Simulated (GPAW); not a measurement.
# Cost against accuracy in the optics of SiNi3, part 2 of 2

How far do the settings move the optical read-outs of SiNi3? The cell comes from an older database entry, whose edges can differ from later determinations, mostly by under a per cent.

GPAW 26.7.0; DFT, PBE, plane-wave PAW (GPAW data sets), scalar-relativistic, RPA, optical limit.

So far. Step 2 (Ground state): There are states at the Fermi level within the smearing, so the occupations stay smeared and the carriers get a Drude term. Step 6 (Fewer bands): The most distinct maxima of the Im ε (base run) lie at 1.04 and 1.38 eV, the highest at 1.04 eV.

The database entry behind the starting cell differs from later determinations by our own check (an axis about 0.9 % long against later determinations), so it need not match the best structure at ambient conditions.

## Step 8: Broadening, 0.3 eV (continued)

The Im ε has structure finer than the step of the table below, so its rows give means over 0.5 eV, whole bins alone (the curve runs from 0.305 to 15.0 eV). Peaks (eV: height): base run 1.04: 89.6, 1.38: 65.7; broadening, 0.3 eV 1.14: 44.0.

The runs together. The Im ε by photon energy; means over each step:

```tsv
photon energy (eV)	base run	broadening, 0.3 eV
1.0	58.6	40.0
1.5	50.6	38.4
2.0	22.2	23.1
2.5	12.3	14.0
3.0	8.23	9.71
3.5	6.82	8.00
4.0	7.57	8.09
4.5	9.49	8.67
5.0	8.82	8.65
5.5	9.01	8.44
6.0	8.51	7.80
6.5	6.49	6.60
7.0	5.89	5.82
7.5	4.90	5.13
8.0	4.70	4.69
8.5	4.23	4.29
9.0	4.27	4.11
9.5	3.90	3.78
10.0	3.34	3.30
10.5	2.76	2.80
11.0	2.22	2.33
11.5	1.79	1.94
12.0	1.51	1.71
12.5	1.66	1.70
13.0	1.74	1.68
13.5	1.53	1.51
14.0	1.22	1.30
14.5	1.12	1.18
```

## Step 9: Coarser mesh, 6×6×6

The spectrum is a sum over the zone, so the mesh is the first thing to converge.

This step: DFT, PBE, plane-wave PAW (GPAW data sets), scalar-relativistic, bands at fixed density (GPAW 26.7.0).

Input file nscf.py:

```python
from ase.dft.bandgap import bandgap
from gpaw import GPAW, FermiDirac

calc = GPAW('gs.gpw').fixed_density(kpts={'size': (6, 6, 6), 'gamma': True}, nbands=56, convergence={'bands': 50},
                                    occupations=FermiDirac(0.05), txt='nscf.txt')
print('gap (eV)', bandgap(calc, output=None)[0])
print('direct gap (eV)', bandgap(calc, direct=True, output=None)[0])
calc.write('full.gpw', mode='all')
```

Launch:

```sh
OMP_NUM_THREADS=1 python nscf.py
```

Numbers of over 12 decimals in the logs are rounded to 6 here.

What it wrote:

```text
Diagonalizing LCAO Hamiltonian
Converting LCAO to pw mode
convergence criteria:
- Maximum integral of absolute [eigenst]ate change: 4e-08 eV^2 / valence electron
maximum number of iterations: 150

SCF iterations
|iter     |      energy | eigst |  dens |  magmom |
|iter:   1||             | +2.62 |       |  +0.0002|
|iter:   2||             | +1.62 |       |  +0.0002|
|iter:   3||             | +0.48 |       |  +0.0002|
[...]
|iter:  10||             | -6.37 |       |  +0.0002|
|iter:  11||             | -7.20 |       |  +0.0002|
|iter:  12||             | -7.77c|       |  +0.0002|
SCF steps: 12
  __  _  _
 | _ |_)|_||  |
 |__||  | ||/\| - 26.7.0

Versions:
  Python: 3.12.14
  ASE:    3.29.0
  Numpy:  2.5.5
  Scipy:  1.18.1
  Libxc:  7.0.0

Input parameters:
  mode=PW(ecut=500.0),
  convergence={'bands': 50},
  gpts=array([20, 20, 20]),
  kpts=MonkhorstPack(size=(6, 6, 6), gamma=True),
  maxiter=150,
  nbands=56,
  occupations=Occupations(name='fermi-dirac', width=0.05, fixmagmom=False),
  parallel={},
  xc=XC(name='PBE')

--- standard output ---
gap (eV) 0.0
direct gap (eV) 0.0
```

Elapsed: 49 s, on 1 thread of Arm Neoverse V1, shared host; peak memory 0.21 GiB.

## Step 10: Dielectric function on the coarser mesh, 6×6×6

A change of the response mesh tests the sum over the zone.

This step: DFT, PBE, plane-wave PAW (GPAW data sets), scalar-relativistic, RPA, optical limit (GPAW 26.7.0).

Input file df.py:

```python
from gpaw.response.df import DielectricFunction

df = DielectricFunction('full.gpw', frequencies={'type': 'nonlinear', 'domega0': 0.03, 'omega2': 8},
                        ecut=50,
                        eta=0.05,
                        nbands=50,
                        rate=0.03,
                        txt='df.txt')
for direction in ['x']:
    df.get_dielectric_function(xc='RPA', direction=direction, filename=f'df_{direction}.csv')
```

Launch:

```sh
OMP_NUM_THREADS=1 python df.py
```

What it wrote:

```text
Using integrator: PointIntegrator
NonLinearFrequencyDescriptor(from 0.000 to 96.040 eV, 537 points)
Nonperiodic BCs:  [False False False]
Using integrator: PointIntegrator
NonLinearFrequencyDescriptor(from 0.000 to 96.040 eV, 537 points)
Nonperiodic BCs:  [False False False]
Using integrator: PointIntegrator

Calculating chi0 body with:
    Ground state adapter containing:
    Number of spins: 2
    Number of kpoints: 216
    Number of irreducible kpoints: 20
    Number of completely occupied states: 22
    Number of partially occupied states: 28

[...]
Integral kind: spectral function wings

Calculating drude chi0 with:
    Number of frequency points:537
    Plasma frequency decay rate: 0.03 eV

    Ground state adapter containing:
    Number of spins: 2
    Number of kpoints: 216
    Number of irreducible kpoints: 20
    Number of completely occupied states: 22
    Number of partially occupied states: 28

Symmetries of q_c:
    Direct symmetries (Uq -> q): 48
    Indirect symmetries (TUq -> q): 0
In total 48 allowed symmetries.

20 groups of equivalent kpoints. 90.740741% reduction.

Integral kind: intraband
Plasma frequency:
[[1.33+0.j 0.  +0.j 0.  +0.j]
 [0.  +0.j 1.33+0.j 0.  +0.j]
 [0.  +0.j 0.  +0.j 1.33+0.j]]
```

Run time: 13 s. Hardware: 1 thread; peak memory 0.25 GiB.

The sum runs over mesh points 0.30 Å⁻¹ apart with no interpolation, so peaks are partly noise of the mesh, and the Drude plasma energy, a sum over the Fermi surface, isn't converged.

The Im ε has structure finer than the step of the table below, so its rows give means over 0.5 eV, whole bins alone (the curve runs from 0.305 to 15.0 eV). Peaks (eV: height): base run 1.04: 89.6, 1.38: 65.7; dielectric function on the coarser mesh, 6×6×6 0.72: 91.8, 1.14: 112, 1.84: 46.2.

The runs together. Table of Im ε by photon energy; means over each step:

```tsv
photon energy (eV)	base run	dielectric function on the coarser mesh, 6×6×6
1.0	58.6	58.9
1.5	50.6	40.0
2.0	22.2	28.7
2.5	12.3	10.8
3.0	8.23	8.23
3.5	6.82	6.72
4.0	7.57	8.05
4.5	9.49	9.45
5.0	8.82	7.81
5.5	9.01	9.37
6.0	8.51	8.57
6.5	6.49	7.20
7.0	5.89	5.93
7.5	4.90	4.19
8.0	4.70	4.43
8.5	4.23	3.90
9.0	4.27	5.26
9.5	3.90	4.59
10.0	3.34	2.86
10.5	2.76	1.98
11.0	2.22	2.03
11.5	1.79	2.04
12.0	1.51	1.66
12.5	1.66	2.12
13.0	1.74	1.58
13.5	1.53	1.41
14.0	1.22	1.31
14.5	1.12	1.04
```

## Step 11: Summary of results

What this shows: The carriers' damping of 0.03 eV is typed, not computed; it shapes the response at the lowest energies. The magnetic state comes from one start and need not be the lowest. In this version of GPAW the matrix elements of the optical limit are incomplete, which can lower ε − 1 by up to a tenth where first-row anions or d states rule, and shift it by more in d metals. GPAW's carrier term has the form −ωp²/(ω + i·rate)², which damps like twice the rate and fails at low energy, so the curves leave the lowest energies out. In the base run the sum runs over mesh points 0.18 Å⁻¹ apart with no interpolation, so peaks are partly noise of the mesh, and the Drude plasma energy, a sum over the Fermi surface, isn't converged.

[Machine, clock and banner lines and Python warnings are left out of the logs.]

[Logs are printed without paths, hosts, clocks, repeated set-up lines and the standing remarks that a program may print on its own settings, such as how far it seeks lower states.]

[Hosts, paths, dates, database ids (printed as entryN), source tags and the programs' standing remarks are cut or masked in the printed files.]
